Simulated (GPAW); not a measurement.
# Collinear magnetic orders of MnHO2 with GPAW

Aim: find out whether MnHO2 carries moments, and which collinear order costs least.

Program: GPAW 26.7.0. Level of theory: LDA; plane waves with GPAW's PAW setups, scalar-relativistic. Results are calculated unless marked as measured.

## 1. Starting point

Symmetry: Cm, No. 8, monoclinic system. The conventional cell has a = 5.659 Å, b = 2.888 Å, c = 4.752 Å, α = 90.00°, β = 107.53°, γ = 90.00°. Mn has 6 O at 1.91 to 2.32 Å nearest. Nearest to H lie 1 O at 1.03 Å. Nearest to O lie 1 H at 1.03 Å and 3 Mn at 1.96 to 2.32 Å. Nearest to O lie 1 H at 1.48 Å and 3 Mn at 1.91 to 2.24 Å. Farther neighbours and most contacts between anions are not listed.

Structure file:

```
Mn H O
1.0
     2.82967   -1.44406    0.00000
     2.82967    1.44406    0.00000
    -1.43126    0.00000    4.53136
Mn H O
1 1 2
Cartesian
  5.5074 0.0000 0.0851
  1.9471 0.0000 2.5136
  2.0220 0.0000 3.5457
  1.8775 0.0000 1.0369
```

The cell comes from a database of computed structures and need not be the stable phase.

The settings of this session are not all sound (see the inputs), so it shows what such settings give, not the properties of the crystal.

## 2. Run 1 (ferro +)

Parallel moments need no larger cell; this start tests for a ferromagnetic state only.

Contents of order1.py:

```python
import json
import numpy as np
from ase import Atoms
from ase.parallel import paropen, parprint
from gpaw import GPAW

atoms = Atoms(['Mn', 'H', 'O', 'O'],
    cell=[[2.82967322, -1.44406452, 0.0],
         [2.82967322, 1.44406452, 0.0],
         [-1.43125534, 0.0, 4.53135542]],
    scaled_positions=[[0.97790659, 0.97790659, 0.01877441],
         [0.48433956, 0.48433956, 0.55472081],
         [0.55517488, 0.55517488, 0.78247092],
         [0.38962752, 0.38962752, 0.22882038]],
    pbc=True,
    magmoms=[4.5, 0.0, 0.0, 0.0])
atoms.calc = GPAW(mode={'name': 'pw', 'ecut': 350.0},
    xc='LDA',
    kpts={'size': (6, 6, 6), 'gamma': True},
    occupations={'name': 'fermi-dirac', 'width': 0.02},
    convergence={'density': 1e-05, 'energy': 1e-05},
    maxiter=200,
    eigensolver='davidson',
    symmetry={'tolerance': 1e-4},
    txt='order1.txt')
e = atoms.get_potential_energy(force_consistent=True)
res = {'free_energy': e, 'energy_sigma0': atoms.get_potential_energy(), 'fermi_energy': atoms.calc.get_fermi_level()}
res['moments'] = atoms.get_magnetic_moments().tolist()
res['total'] = atoms.get_magnetic_moment()
parprint('site moments (muB):', np.round(res['moments'], 3))
parprint(f"total moment: {res['total']:.3f} muB")
parprint(f'free energy: {e:.6f} eV')
atoms.calc.write('order1.gpw')
with paropen('results.json', 'w') as f:
    json.dump(res, f)
```

Started as:

```bash
> OMP_NUM_THREADS=1 python3 order1.py > order1.log
```

Numbers of over 12 decimals in the logs are rounded to 6 here.

What it wrote:

```text
site moments (muB): [3.553 0.006 0.061 0.079]
total moment: 3.988 muB
free energy: -23.780715 eV

--- order1.txt ---
Input parameters:
  mode=PW(ecut=350.0),
  convergence={'density': 1e-05, 'energy': 1e-05},
  eigensolver=Davidson(niter=2),
  kpts=MonkhorstPack(size=(6, 6, 6), gamma=True),
  maxiter=200,
  occupations=Occupations(name='fermi-dirac', width=0.02),
  symmetry=Symmetry(tolerance=0.0001),
  xc=XC(name='LDA')

Diagonalizing LCAO Hamiltonian
Converting LCAO to pw mode

       O

       H
       O

                Mn

Atoms  # Å, Bohr magnetons
|   | symbol |        x |         y |        z |    initial magnetic moments |
|---|--------|----------|-----------|----------|-----------------------------|
| 0 |     Mn | 5.507441 |  0.000000 | 0.085074 | ( 0.0000,  0.0000,  4.5000) |
| 1 |      H | 1.947098 | -0.000000 | 2.513637 | ( 0.0000,  0.0000,  0.0000) |
| 2 |      O | 2.022011 |  0.000000 | 3.545654 | ( 0.0000,  0.0000,  0.0000) |
| 3 |      O | 1.877537 |  0.000000 | 1.036866 | ( 0.0000,  0.0000,  0.0000) |

Unit cell  # Å
| periodic |         x |         y |        z |  lengths |     angles |
|----------|-----------|-----------|----------|----------|------------|
|      yes |  2.829673 | -1.444065 | 0.000000 | 3.176850 | 105.561590 |
|      yes |  2.829673 |  1.444065 | 0.000000 | 3.176850 | 105.561590 |
|      yes | -1.431255 |  0.000000 | 4.531355 | 4.752018 |  54.073085 |

Number of symmetries: 2

BZ-sampling:
  Number of BZ points: 216
  Number of IBZ points: 68

  Monkhorst-Pack size: [6, 6, 6]
  Monkhorst-Pack shift: [0.083333, 0.083333, 0.083333]

K-points  # in reciprocal-cell coordinates
|     |                                coordinates |     weight |
|-----|--------------------------------------------|------------|
|   0 | (  0.00000000,   0.00000000,   0.00000000) | 0.00462963 |
|   1 | (  0.00000000,   0.00000000,   0.16666667) | 0.00925926 |
|   2 | (  0.00000000,   0.00000000,   0.33333333) | 0.00925926 |
|   3 | (  0.00000000,   0.00000000,   0.50000000) | 0.00462963 |
|   4 | (  0.16666667,  -0.16666667,   0.00000000) | 0.00925926 |
|   5 | (  0.16666667,  -0.16666667,   0.16666667) | 0.01851852 |
|   6 | (  0.16666667,  -0.16666667,   0.33333333) | 0.01851852 |
|   7 | (  0.16666667,  -0.16666667,   0.50000000) | 0.00925926 |
|   8 | (  0.16666667,   0.00000000,  -0.33333333) | 0.01851852 |
|   9 | (  0.16666667,   0.00000000,  -0.16666667) | 0.01851852 |
| ... |                                            |            |
|  67 | (  0.50000000,   0.50000000,   0.50000000) | 0.00462963 |

Plane wave coefficients: 568
Cutoff: 350.0 eV

Spin-components: 2 (collinear spins)
Bands:           22
Projectors:      19
Spin-degeneracy: 1
Datatype:        complex128

Parallelization:
  kpt:    1
  domain: 1
  band:   1

Density:
  Valence electrons: 28.0
  Components: 2
  Grid points: [14 14 21]
  Charge: 0.0  # |e|

Potential:
  Grid points: [14 14 21]

species:
  Mn:
    name:    Manganese
    Z:       25.0
    valence: 15
    core:    10
    charge:  0.0  # [|e|]
    compensation charges:
      type: gauss
      rc: 0.38  # [Å]
      lmax: 2
    cutoffs:
      filter: 2.14  # [Å]
      core: 0.86  # [Å]
    projectors
    | kind |    occ | energy [eV] | rcut [Å] |
    |------|--------|-------------|----------|
    |   3s |  2.000 |     -85.387 |    1.275 |
    |   4s |  2.000 |      -5.282 |    1.275 |
    |   3p |  6.000 |     -54.493 |    1.281 |
    |   4p |  0.000 |      -1.471 |    1.281 |
    |   3d |  5.000 |      -7.009 |    1.138 |
    |    d |        |      20.203 |    1.138 |

    Using partial waves for Mn as LCAO basis

  H:
    name:    Hydrogen
    Z:       1.0
    valence: 1
    core:    0
    charge:  0.0  # [|e|]
    compensation charges:
      type: gauss
      rc: 0.15  # [Å]
      lmax: 2
    cutoffs:
      filter: 0.85  # [Å]
      core: 0.53  # [Å]
    projectors
    | kind |    occ | energy [eV] | rcut [Å] |
    |------|--------|-------------|----------|
    |   1s |  1.000 |      -6.353 |    0.476 |
    |    s |        |      20.858 |    0.476 |
    |    p |        |       0.000 |    0.476 |

    Using partial waves for H as LCAO basis

  O:
    name:    Oxygen
    Z:       8.0
    valence: 6
    core:    2
    charge:  0.0  # [|e|]
    compensation charges:
      type: gauss
      rc: 0.21  # [Å]
      lmax: 2
    cutoffs:
      filter: 1.17  # [Å]
      core: 0.83  # [Å]
    projectors
    | kind |    occ | energy [eV] | rcut [Å] |
    |------|--------|-------------|----------|
    |   2s |  2.000 |     -23.752 |    0.688 |
    |   2p |  4.000 |      -9.195 |    0.598 |
    |    s |        |       3.459 |    0.688 |
    |    p |        |      18.016 |    0.598 |
    |    d |        |       0.000 |    0.619 |

    Using partial waves for O as LCAO basis

Reference energy: -35523.417069  # eV

eigensolver:
  Davidson
  Converge bands: occupied
  niter=2

density mixing:
  MSR1-Mixer
  Pratt-step length: 0.05
  Maximum mixing coefficient: 0.75
  Old densities: 10
  SVD Regularization: 0.005
  Good broyden scale: 1.0
  Trust region scale: 1.0
  Backstep threshold: 4.0
  History deletion threshold: 6.0
  Fourier metric: weight=20.0, sigma=0.015

occupation numbers:
  Fermi-Dirac:
    width: 0.0200  # eV

poisson solver:
  ecut: 2800.0  # eV

xc functional:
  name: None

convergence criteria:
- Maximum integral of absolute [dens]ity change: 1e-05 electrons / valence electron
- Maximum [total energy] change in last 3 cyles: 1e-05 eV / valence electron
- Maximum integral of absolute [eigenst]ate change: 4e-08 eV^2 / valence electron
maximum number of iterations: 200

SCF iterations
|iter     |      energy | eigst |  dens |  magmom |
|---------|-------------|-------|-------|---------|
|iter:   1|       0s |  -24.831363 | +0.08 |       |  +4.5023|
|iter:   2|       2s |  -24.548939 | -1.17 | -0.94 |  +4.4772|
|iter:   3|       5s |  -23.806654 | -1.26 | -0.99 |  +4.2423|
|iter:   4|       8s |  -23.790641 | -2.51 | -1.36 |  +4.0887|
|iter:   5|      10s |  -23.780452 | -2.86 | -1.72 |  +4.0279|
|iter:   6|      13s |  -23.780262 | -3.58 | -2.12 |  +4.0008|
|iter:   7|      15s |  -23.780263c| -4.46 | -2.41 |  +3.9945|
|iter:   8|      18s |  -23.780500c| -5.08 | -2.68 |  +3.9876|
|iter:   9|      20s |  -23.780511c| -5.72 | -3.28 |  +3.9871|
|iter:  10|      23s |  -23.780511c| -6.74 | -3.86 |  +3.9878|
|iter:  11|      25s |  -23.780511c| -7.54c| -4.48 |  +3.9879|
|iter:  12|      28s |  -23.780511c| -8.68c| -5.02c|  +3.9879|

Converged in 12 steps
Energy contributions relative to reference atoms: (reference = -35523.417069)

Energy contributions:
  Kinetic:          -4.791893
  Coulomb:           9.369568
  Zero:             -0.199502
  External:          0.000000
  Xc:              -28.158481
  Entropy:          -0.000407
  Spinorbit:         0.000000
  ----------------------------
  Free energy:     -23.780715
  Extrapolated:    -23.780511

dipole moment: (14.933895, -0.000000, -9.306269)  # |e|*Ang

Total magnetic moment: (0.000000, 0.000000, 3.987908)

Local magnetic moments
|        x |        y |        z |
|----------|----------|----------|
| 0.000000 | 0.000000 | 3.553092 |  # Mn   0
| 0.000000 | 0.000000 | 0.006437 |  # H    1
| 0.000000 | 0.000000 | 0.061389 |  # O    2
| 0.000000 | 0.000000 | 0.079034 |  # O    3

Fermi level: 5.248
Eigenvalues  # (at kpt = [0.000, 0.000, 0.000])
| band index |      eig [eV] | occ [0-1] |      eig [eV] | occ [0-1] |
|------------|---------------|-----------|---------------|-----------|
|          0 |       -76.284 |     1.000 |       -72.392 |     1.000 |
|        ... |               |           |               |           |
|          6 |        -4.976 |     1.000 |        -4.577 |     1.000 |
|          7 |        -1.311 |     1.000 |        -0.257 |     1.000 |
|          8 |        -1.241 |     1.000 |        -0.012 |     1.000 |
|          9 |         1.376 |     1.000 |         1.916 |     1.000 |
|         10 |         1.698 |     1.000 |         1.995 |     1.000 |
|         11 |         1.801 |     1.000 |         2.156 |     1.000 |
|         12 |         2.120 |     1.000 |         5.313 |     0.037 |
|         13 |         2.294 |     1.000 |         5.700 |     0.000 |
|         14 |         3.053 |     1.000 |         5.922 |     0.000 |
|         15 |         5.275 |     0.207 |         7.466 |     0.000 |
|         16 |         6.687 |     0.000 |         8.586 |     0.000 |
|         17 |         7.948 |     0.000 |         8.862 |     0.000 |
|         18 |        12.098 |     0.000 |        12.800 |     0.000 |
|         19 |        16.346 |     0.000 |        16.925 |     0.000 |
|         20 |        18.525 |     0.000 |        19.119 |     0.000 |
|         21 |        19.426 |     0.000 |        20.340 |     0.000 |

No gap
No difference between direct/indirect transitions
```

The job ended after 34 s (1 MPI rank of Arm Neoverse V1, shared host; peak memory 0.17 GiB).

Spin moment in the augmentation sphere by atom:

| atom | spin moment in the augmentation sphere (μB) |
| --- | --- |
| Mn1 | 3.55 |
| H2 | 0.01 |
| O3 | 0.06 |
| O4 | 0.08 |

Numbers from this step:

```yaml
magnetization: 3.988 μB
final_state: ferromagnetic
```

After 12 cycles the largest moment stands at 3.55 μB.

## 3. Run 2 (antiferro q=(0,1/2,0) +-)

Another pattern of signs weighs the neighbour shells otherwise.

The cell is doubled to 8 atoms to hold this order. Its mesh is chosen so that both cells sample the same points.

Contents of order2.py:

```python
import json
import numpy as np
from ase import Atoms
from ase.parallel import paropen, parprint
from gpaw import GPAW

atoms = Atoms(['Mn', 'Mn', 'H', 'H', 'O', 'O', 'O', 'O'],
    cell=[[2.82967322, -1.44406452, 0.0],
         [5.65934643, 2.88812905, 0.0],
         [-1.43125534, 0.0, 4.53135542]],
    scaled_positions=[[0.97790659, 0.4889533, 0.01877441],
         [0.97790659, 0.9889533, 0.01877441],
         [0.48433956, 0.24216978, 0.55472081],
         [0.48433956, 0.74216978, 0.55472081],
         [0.55517488, 0.27758744, 0.78247092],
         [0.55517488, 0.77758744, 0.78247092],
         [0.38962752, 0.19481376, 0.22882038],
         [0.38962752, 0.69481376, 0.22882038]],
    pbc=True,
    magmoms=[4.5, -4.5, 0.0, 0.0, 0.0, 0.0, 0.0, 0.0])
atoms.calc = GPAW(mode={'name': 'pw', 'ecut': 350.0},
    xc='LDA',
    kpts={'size': (6, 3, 6), 'gamma': True},
    occupations={'name': 'fermi-dirac', 'width': 0.02},
    convergence={'density': 1e-05, 'energy': 1e-05},
    maxiter=200,
    eigensolver='davidson',
    symmetry={'tolerance': 1e-4},
    txt='order2.txt')
e = atoms.get_potential_energy(force_consistent=True)
res = {'free_energy': e, 'energy_sigma0': atoms.get_potential_energy(), 'fermi_energy': atoms.calc.get_fermi_level()}
res['moments'] = atoms.get_magnetic_moments().tolist()
res['total'] = atoms.get_magnetic_moment()
parprint('site moments (muB):', np.round(res['moments'], 3))
parprint(f"total moment: {res['total']:.3f} muB")
parprint(f'free energy: {e:.6f} eV')
atoms.calc.write('order2.gpw')
with paropen('results.json', 'w') as f:
    json.dump(res, f)
```

Started as:

```bash
> OMP_NUM_THREADS=1 python3 order2.py > order2.log
```

What it wrote:

```text
site moments (muB): [ 3.37e+00 -3.37e+00  1.00e-03 -1.00e-03  3.00e-02 -3.00e-02 -3.30e-02
  3.30e-02]
total moment: 0.000 muB
free energy: -47.835716 eV

--- order2.txt ---
Input parameters:
  mode=PW(ecut=350.0),
  convergence={'density': 1e-05, 'energy': 1e-05},
  eigensolver=Davidson(niter=2),
  kpts=MonkhorstPack(size=(6, 3, 6), gamma=True),
  maxiter=200,
  occupations=Occupations(name='fermi-dirac', width=0.02),
  symmetry=Symmetry(tolerance=0.0001),
  xc=XC(name='LDA')

Diagonalizing LCAO Hamiltonian
Converting LCAO to pw mode

       O       O
               H
       H
       O       O
                Mn      Mn

Atoms  # Å, Bohr magnetons
|   | symbol |        x |        y |        z |    initial magnetic moments |
|---|--------|----------|----------|----------|-----------------------------|
| 0 |     Mn | 5.507441 | 0.000000 | 0.085074 | ( 0.0000,  0.0000,  4.5000) |
| 1 |     Mn | 8.337114 | 1.444065 | 0.085074 | ( 0.0000,  0.0000, -4.5000) |
| 2 |      H | 1.947098 | 0.000000 | 2.513637 | ( 0.0000,  0.0000,  0.0000) |
| 3 |      H | 4.776771 | 1.444065 | 2.513637 | ( 0.0000,  0.0000,  0.0000) |
| 4 |      O | 2.022011 | 0.000000 | 3.545654 | ( 0.0000,  0.0000,  0.0000) |
| 5 |      O | 4.851685 | 1.444065 | 3.545654 | ( 0.0000,  0.0000,  0.0000) |
| 6 |      O | 1.877537 | 0.000000 | 1.036866 | ( 0.0000,  0.0000,  0.0000) |
| 7 |      O | 4.707210 | 1.444065 | 1.036866 | ( 0.0000,  0.0000,  0.0000) |

Unit cell  # Å
| periodic |         x |         y |        z |  lengths |     angles |
|----------|-----------|-----------|----------|----------|------------|
|      yes |  2.829673 | -1.444065 | 0.000000 | 3.176850 | 105.561590 |
|      yes |  5.659346 |  2.888129 | 0.000000 | 6.353699 | 105.561590 |
|      yes | -1.431255 |  0.000000 | 4.531355 | 4.752018 |  54.073085 |

Number of symmetries: 1

BZ-sampling:
  Number of BZ points: 108
  Number of IBZ points: 56

  Monkhorst-Pack size: [6, 3, 6]
  Monkhorst-Pack shift: [0.083333, 0.0, 0.083333]

Plane wave coefficients: 1117
Cutoff: 350.0 eV

Spin-components: 2 (collinear spins)
Bands:           38
Projectors:      38
Spin-degeneracy: 1
Datatype:        complex128

Parallelization:
  kpt:    1
  domain: 1
  band:   1

Density:
  Valence electrons: 56.0
  Components: 2
  Grid points: [14 28 21]
  Charge: 0.0  # |e|

Potential:
  Grid points: [14 28 21]

[... setups left out ...]
Reference energy: -71046.834138  # eV

eigensolver:
  Davidson
  Converge bands: occupied
  niter=2

density mixing:
  MSR1-Mixer
  Pratt-step length: 0.05
  Maximum mixing coefficient: 0.75
  Old densities: 10
  SVD Regularization: 0.005
  Good broyden scale: 1.0
  Trust region scale: 1.0
  Backstep threshold: 4.0
  History deletion threshold: 6.0
  Fourier metric: weight=20.0, sigma=0.015

occupation numbers:
  Fermi-Dirac:
    width: 0.0200  # eV

poisson solver:
  ecut: 2800.0  # eV

xc functional:
  name: None

convergence criteria:
- Maximum integral of absolute [dens]ity change: 1e-05 electrons / valence electron
- Maximum [total energy] change in last 3 cyles: 1e-05 eV / valence electron
- Maximum integral of absolute [eigenst]ate change: 4e-08 eV^2 / valence electron
maximum number of iterations: 200

SCF iterations
|iter     |      energy | eigst |  dens |  magmom |
|---------|-------------|-------|-------|---------|
|iter:   1|       0s |  -49.753773 | +0.15 |       |  +0.0000|
|iter:   2|       8s |  -49.234261 | -0.93 | -0.93 |  -0.0000|
|iter:   3|      15s |  -47.872470 | -0.99 | -0.98 |  -0.0000|
|iter:   4|      23s |  -47.850193 | -1.95 | -1.32 |  +0.0000|
|iter:   5|      30s |  -47.833596 | -2.59 | -1.76 |  +0.0000|
|iter:   6|      38s |  -47.835544 | -3.47 | -2.13 |  +0.0000|
|iter:   7|      45s |  -47.835636 | -4.06 | -2.54 |  +0.0000|
|iter:   8|      53s |  -47.835722c| -5.03 | -2.80 |  +0.0000|
|iter:   9|      60s |  -47.835716c| -5.58 | -3.26 |  +0.0000|
|iter:  10|      68s |  -47.835716c| -6.67 | -4.01 |  +0.0000|
|iter:  11|      75s |  -47.835716c| -7.72c| -4.59 |  +0.0000|
|iter:  12|      83s |  -47.835716c| -8.55c| -5.06c|  +0.0000|

Converged in 12 steps
Energy contributions relative to reference atoms: (reference = -71046.834138)

Energy contributions:
  Kinetic:         -14.921036
  Coulomb:          22.779559
  Zero:             -0.383850
  External:          0.000000
  Xc:              -55.310389
  Entropy:          -0.000000
  Spinorbit:         0.000000
  ----------------------------
  Free energy:     -47.835716
  Extrapolated:    -47.835716

dipole moment: (29.854756, -0.007632, -18.596521)  # |e|*Ang

Total magnetic moment: (0.000000, 0.000000, 0.000000)

Local magnetic moments
|        x |        y |         z |
|----------|----------|-----------|
| 0.000000 | 0.000000 |  3.369771 |  # Mn   0
| 0.000000 | 0.000000 | -3.369771 |  # Mn   1
| 0.000000 | 0.000000 |  0.000544 |  # H    2
| 0.000000 | 0.000000 | -0.000544 |  # H    3
| 0.000000 | 0.000000 |  0.030498 |  # O    4
| 0.000000 | 0.000000 | -0.030498 |  # O    5
| 0.000000 | 0.000000 | -0.032700 |  # O    6
| 0.000000 | 0.000000 |  0.032700 |  # O    7

Fermi level: 5.057
Eigenvalues  # (at kpt = [0.000, 0.000, 0.000])
| band index |      eig [eV] | occ [0-1] |      eig [eV] | occ [0-1] |
|------------|---------------|-----------|---------------|-----------|
|          0 |       -76.138 |     1.000 |       -76.138 |     1.000 |
|        ... |               |           |               |           |
|         20 |         1.006 |     1.000 |         1.006 |     1.000 |
|         21 |         1.644 |     1.000 |         1.644 |     1.000 |
|         22 |         1.772 |     1.000 |         1.772 |     1.000 |
|         23 |         1.899 |     1.000 |         1.899 |     1.000 |
|         24 |         2.614 |     1.000 |         2.614 |     1.000 |
|         25 |         2.905 |     1.000 |         2.905 |     1.000 |
|         26 |         2.949 |     1.000 |         2.949 |     1.000 |
|         27 |         4.505 |     1.000 |         4.505 |     1.000 |
|         28 |         5.604 |     0.000 |         5.604 |     0.000 |
|         29 |         5.903 |     0.000 |         5.903 |     0.000 |
|         30 |         6.234 |     0.000 |         6.234 |     0.000 |
|         31 |         6.604 |     0.000 |         6.604 |     0.000 |
|         32 |         7.219 |     0.000 |         7.219 |     0.000 |
|         33 |         8.316 |     0.000 |         8.316 |     0.000 |
|         34 |         8.460 |     0.000 |         8.460 |     0.000 |
|         35 |        11.721 |     0.000 |        11.721 |     0.000 |
|        ... |               |           |               |           |
|         37 |        13.793 |     0.000 |        13.793 |     0.000 |

Gap: 0.660 eV
Transition (v -> c):
  (s=0, k=6, n=27, [0.00, 0.33, 0.00]) -> (s=1, k=21, n=28, [0.17, 0.00, 0.50])
Direct/indirect transitions are different
Direct gap: 0.853 eV
Transition at: (s=0, k=6, n=27, [0.00, 0.33, 0.00])
```

Run time: 99 s. Hardware: 1 MPI rank; peak memory 0.25 GiB.

Spin moment in the augmentation sphere by atom:

| atom | spin moment in the augmentation sphere (μB) |
| --- | --- |
| Mn1 | 3.37 |
| Mn2 | -3.37 |
| H3 | 0.00 |
| H4 | 0.00 |
| O5 | 0.03 |
| O6 | -0.03 |
| O7 | -0.03 |
| O8 | 0.03 |

Read from the output:

| Item | Value |
| --- | --- |
| magnetization | 0 μB |
| final state | antiferromagnetic |

It lies 137 meV a seeded atom under the first start, and its largest moment is 3.37 μB against 3.55 μB.

(Part 1 of 2 ends here.)

[Logs and program files are shortened in this print: banners, set-up blocks, solver, clock and traceback lines can be left out without a mark of their own.]

[Logs are printed without paths, hosts, clocks, repeated set-up lines and the standing remarks that a program may print on its own settings, such as how far it seeks lower states.]

[Hosts, paths, dates, database ids (printed as entryN), source tags and the programs' standing remarks are cut or masked in the printed files.]

[Where a cell is said to come from a database of computed structures, the database is the Materials Project.]
